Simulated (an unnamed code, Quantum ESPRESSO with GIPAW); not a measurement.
# LiH2N: NMR parameters from first principles, part 2 of 2

The task is to compute NMR shifts of LiH2N site by site and to simulate its spectra.

Quantum ESPRESSO with GIPAW; PBEsol.

So far. Step 3 (Shieldings): In this run the largest span is that of N (site symmetry 1), with principal values 185.5, 195.1 and 211.5 ppm. On H(2) the most shielded direction lies 4° off its short bond to N.

**4. Field gradients**

Level of this step: DFT, PBEsol, plane-wave PAW, default files, scalar-relativistic, field gradients (unnamed code).

7Li, 2H and 14N have a quadrupole moment, which couples to the field gradient and broadens the lines. The gradient is a property of the ground-state density and needs no response; it is taken from a second code that counts the whole PAW charge. C_Q = eQV_zz/h, with Q = -0.0401 barn for 7Li, 0.00285783 barn for 2H, 0.02044 barn for 14N.

This step: DFT, PBEsol, plane-wave PAW, default files (PAW set soft_2), scalar-relativistic, field gradients (unnamed code), on the same atoms.

input.yaml reads:

```yaml
crystal:
  lattice:
    - [1.763131, -3.57476, 0.0]
    - [1.763131, 3.57476, 0.0]
    - [-1.539934, 0.0, 5.423144]
  atoms:
    - { symbol: "N", position: [0.4489475853, 0.1204817892, 0.6635610166] }
    - { symbol: "N", position: [0.1204817892, 0.4489475853, 0.1635610166] }
    - { symbol: Li, position: [0.6593317364, 0.0626414791, 0.3498685067] }
    - { symbol: Li, position: [0.0626414791, 0.6593317364, 0.8498685067] }
    - { symbol: H, position: [0.2034799089, 0.8660758995, 0.5146830604] }
    - { symbol: H, position: [0.8660758995, 0.2034799089, 0.0146830604] }
    - { symbol: H, position: [0.3239863635, 0.3685552381, 0.1776084163] }
    - { symbol: H, position: [0.3685552381, 0.3239863635, 0.6776084163] }
kpoints:
  mp_grid: { grid: [6, 6, 4] }
scf:
  occupations: { method: fixed }
hamiltonian:
  xc: pbesol
output:
  forces: false
  stress: false
  efg:
    quadrupole_moments_barn: { "N": 0.02044, Li: -0.0401, H: 0.00285783 }
  write_density: true
  write_potential: true
  elf: true
  volumetric_format: npy
```

Started as:

```sh
$ dft run input.yaml --threads 4 --pin off --max-ram 8192MiB --backend cpu --events-out ev --progress --plain --runs-dir out
```

What it wrote:

```text
[... set-up, SCF cycles and energies left out ...]
--- PAW observables at the nuclei: V_zz in 10²¹ V/m², potentials from the cell's mean, atoms counted from 1 ---
  atom   1  N  V_zz =    -6.649920   η = 0.7909   by run symmetry: allowed   C_q = -3.2866 MHz
  atom   2  N  V_zz =    -6.649920   η = 0.7909   by run symmetry: allowed   C_q = -3.2866 MHz
  atom   3  Li V_zz =    +0.406406   η = 0.4126   by run symmetry: allowed   C_q = -0.3941 MHz
  atom   4  Li V_zz =    +0.406406   η = 0.4126   by run symmetry: allowed   C_q = -0.3941 MHz
  atom   5  H  V_zz =    +3.227064   η = 0.0685   by run symmetry: allowed   C_q = +0.2230 MHz
  atom   6  H  V_zz =    +3.227064   η = 0.0685   by run symmetry: allowed   C_q = +0.2230 MHz
  atom   7  H  V_zz =    +3.561906   η = 0.1260   by run symmetry: allowed   C_q = +0.2461 MHz
  atom   8  H  V_zz =    +3.561906   η = 0.1260   by run symmetry: allowed   C_q = +0.2461 MHz
--- Band table (eV; the first three rows and the last of 47) ---
  k-point 0: bands = ["-42.5141", "-42.5019", "-14.2230", "-13.6329", "-5.1414", "-4.4065", "-1.6460", "-0.8056", "0.2993", "0.8032", "3.5065", "5.1894", "8.5592", "10.2240", "10.6961", "11.4816", "12.1990", "12.6470"]
  k-point 1: bands = ["-42.5123", "-42.5037", "-14.1444", "-13.7284", "-4.9958", "-4.4757", "-1.5779", "-0.9715", "0.3123", "0.5813", "4.0508", "5.2200", "8.4911", "9.9509", "10.4791", "11.4711", "12.1275", "12.3717"]
  k-point 2: bands = ["-42.5080", "-42.5080", "-13.9449", "-13.9449", "-4.6967", "-4.6967", "-1.3327", "-1.3327", "0.3761", "0.3761", "4.9021", "4.9021", "8.8981", "8.8981", "11.0717", "11.0717", "11.7877", "11.7877"]
  k-point 46: bands = ["-42.5075", "-42.5075", "-13.7791", "-13.7791", "-5.3227", "-5.3227", "-1.8378", "-1.8378", "0.4961", "0.4961", "6.0116", "6.0116", "8.3279", "8.3279", "10.8722", "10.8722", "12.7476", "12.7476"]

[the lines on potentials at the nuclei are left out]
```

It took 1.7 s on 4 threads of Arm Neoverse V1, shared host; peak memory 0.39 GiB; 6.1 s of CPU time.

The same from gipaw.x, job efg, which warns that it leaves out the neighbours' augmentation charge. V_zz in 10²¹ V/m²:

```
site  unnamed  gipaw.x  η_Q, first  η_Q, second
   N  -6.650   -6.214        0.79         0.82
  Li   0.406    0.256        0.41         0.77
H(1)   3.227    3.182        0.07         0.18
H(2)   3.562    3.794        0.13         0.16
```

Among gradients over 0.05 the ratio is farthest from one on Li, by 37 %; the first column is used below.

Among nuclei of half-integer spin the second-order effect is largest for 7Li on Li (spin 3/2, C_Q -0.39 MHz): at 9.4 T it moves the centre of gravity of the MAS line by -0.17 ppm from δ_iso, and by a quarter of that at twice the field, by δ_Q = −(3/40)(C_Q/ν0)²(1 + η²/3)[I(I+1) − 3/4]/[I²(2I−1)²] × 10⁶ ppm with ν0 = 155.6 MHz.

**5. From shieldings to shifts**

Spectra are read against a reference compound, and shifts rise as shieldings fall. A slope other than one corrects for the functional's tendency to overstate or understate differences of shielding. For ¹H and ⁷Li, with little paramagnetic shielding, slope and scatter come mostly from geometry, vibration and the shape term.

To turn shieldings into shifts, lines fitted to measured solids are used. 7Li: δ = (87.45 − σ), zero at aqueous Li+, fitted to 8 measured values, from Li2CO3, Li2O, Li2S, Li2Si2O5, LiBr, LiCl, LiF and LiPF6, with a scatter of 0.96 ppm r.m.s., with σ taken with the shape term of a sphere (6.6 ppm here); 1H: δ = (29.71 − σ) / 1.204, zero at TMS, fitted to 11 measured values, from Ca(BH4)2, Ca(OH)2, CsH2PO4, LiBH4, LiH, MgH2, NaH, NaOH and NH4H2PO4, with a scatter of 0.61 ppm r.m.s., with σ taken with the shape term of a sphere (6.6 ppm here). Kinds of site that fitted badly were split off after the misses were seen, so the scatter is that of the points kept.

Covalently bonded atoms count as neighbours within 1.18 times the sum of their radii. Otherwise a cation's neighbours lie within 1.2 times its shortest bond (1.3 for large cations, each anion's radius taken off where they differ), and an anion's are the cations that count it.

```
site  atom no.  atoms in cell                       surroundings     bonds (Å)  δ_iso (ppm)  C_Q (MHz)   η_Q
   N         1              2                        bound to H2         1.037            -      -3.29  0.79
  Li         3              2                               LiN3  2.03 to 2.09         1.83     -0.394  0.41
H(1)         5              2  bound to N, H bond to N at 2.27 Å         1.038         0.50      0.223  0.07
H(2)         7              2                         bound to N         1.036        -2.01      0.246  0.13
```

The 2 H sites spread over 3.02 ppm in shielding, from H(1) (least shielded) to H(2).

Simulated spectrum, 7Li fast MAS, 11.7 T (193.6 MHz), central transition to second order, lines broadened by 0.5 ppm; rigid lattice, with dipolar and J couplings and satellite transitions left out: a single narrow line at 1.72 ppm.

Simulated spectrum: 1H MAS at 30 kHz, 9.4 T (400.2 MHz), lines broadened by 0.5 ppm; rigid lattice, with dipolar and J couplings left out. Lines over 1.5 % of the strongest (ppm: area): 0.50: 1.00, -2.01: 1.00.

At this broadening the 2 isotropic lines are resolved; in a real sample the residual dipolar coupling among these abundant spins may hide that.

**6. Results**

```yaml
7li_shift: 1.83 ppm
7li_size_of_c_q: 0.394 MHz
1h_shift: 0.50, -2.01 ppm
2h_size_of_c_q: 0.223, 0.246 MHz
15n_shielding_without_shape_term: 197.4 ppm
14n_size_of_c_q: 3.29 MHz
```

**Reading.** 7Li has one site (LiN3), with isotropic shift 1.83 ppm and C_Q -0.39 MHz. 1H has 2 sites, in the ratio 1:1: H(1) (bound to N, H bond to N at 2.27 Å) at a shift of 0.50 and H(2) (bound to N) at a shift of -2.01 ppm. No sound run at another cutoff or mesh is at hand, so convergence rests on the f-sum rule and on experience with these files. Hydrogen's values are less sure: spans of ¹H carry errors of some ppm on PAW files, the bulk susceptibility matters on its narrow scale, and it is treated as a fixed classical nucleus at 0 K. This build of gipaw.x prints that it is not audited and that its numbers are no references by themselves. It also reports spline_ps as false although the input sets it; why was not traced.

[Banner, clock, file and message-heading lines were taken out of the pw.x and gipaw.x logs.]

[Logs are printed without paths, hosts, clocks, repeated set-up lines and the standing remarks that a program may print on its own settings, such as how far it seeks lower states.]

[Hosts, paths, dates, database ids (printed as entryN), source tags and the programs' standing remarks are cut or masked in the printed files.]

[Where no reference line passes its bar on scatter, no shift is given, so a measured shift of this compound may stand uncompared.]

[This study's Quantum ESPRESSO runs used a patched development version (8.0dev).]
